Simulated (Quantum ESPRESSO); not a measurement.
# BaTiO3: electronic free energy of the static lattice less the lowest against volume, fitted and tested on a withheld row

System: BaTiO3, 1 Ba, 1 Ti and 3 O in the cell, space group Pm-3m. From the study “BaTiO3 (Pm-3m): modes at Γ and the response to a field”.

Method: DFT PBE, scalar-relativistic, plane waves, GBRV ultrasoft pseudopotentials (Quantum ESPRESSO 7.5). Settings shared by all rows: cutoff 55 Ry, 8×8×8 k-mesh, fixed occupations, SCF threshold 1.00e-12 Ry. Spin-orbit coupling is left out, which can matter for the heavy elements here.

Each row is one run; the cell is scaled evenly and the fractional positions agree within 0.0002.

Results; the value marked ? is withheld (times on 4 MPI ranks of Arm Neoverse V1, shared host):

```csv
volume (Å³/atom),electronic free energy of the static lattice less the lowest (meV/atom),time
12.281,27.02,31 s
12.672,?,48 s
13.064,0.00,38 s
13.456,5.55,59 s
13.848,21.27,59 s
```

Choose a law, fit it, and give the withheld electronic free energy of the static lattice less the lowest (volume = 12.672 Å³/atom).

**Law.** Energy against volume follows the Birch–Murnaghan form, which is a polynomial in the Eulerian strain: second order (which fixes B′ at 4), a parabola in t = (V/13.064)^(−2/3) − 1. In symbols, E = c0 + c1 t + c2 t², with electronic free energy of the static lattice less the lowest in meV/atom.

**Fit.** Least squares on 4 rows gives c0 = 0.038308, c1 = 12.2105 and c2 = 14954.7.

```csv
volume (Å³/atom),t,computed,fit,computed − fit
12.281,0.042065,27.02,27.014,0.006
13.064,0,0.00,0.038,-0.038
13.456,-0.019517,5.55,5.496,0.054
13.848,-0.038109,21.27,21.291,-0.021
```

The slope vanishes at t = -4.08e-4, so the minimum lies at V = 13.064 × (1 + t)^(−3/2) = 13.07 Å³/atom. There B = V d²E/dV² = (4/9)(1 + t)² (d²E/dt²) / V = 163 GPa.

**Prediction.** At volume = 12.672 Å³/atom, t = 0.020518, so the law predicts 6.585 meV/atom. The computed value is 6.43 meV/atom, 0.155 below the prediction. The row lies between fitted rows, so this is an interpolation.

[Host names and launcher messages were left out of these logs when they were recorded.]

[Logs are printed without paths, hosts, clocks, repeated set-up lines and the standing remarks that a program may print on its own settings, such as how far it seeks lower states.]

[Hosts, paths, dates, database ids (printed as entryN), source tags and the programs' standing remarks are cut or masked in the printed files.]
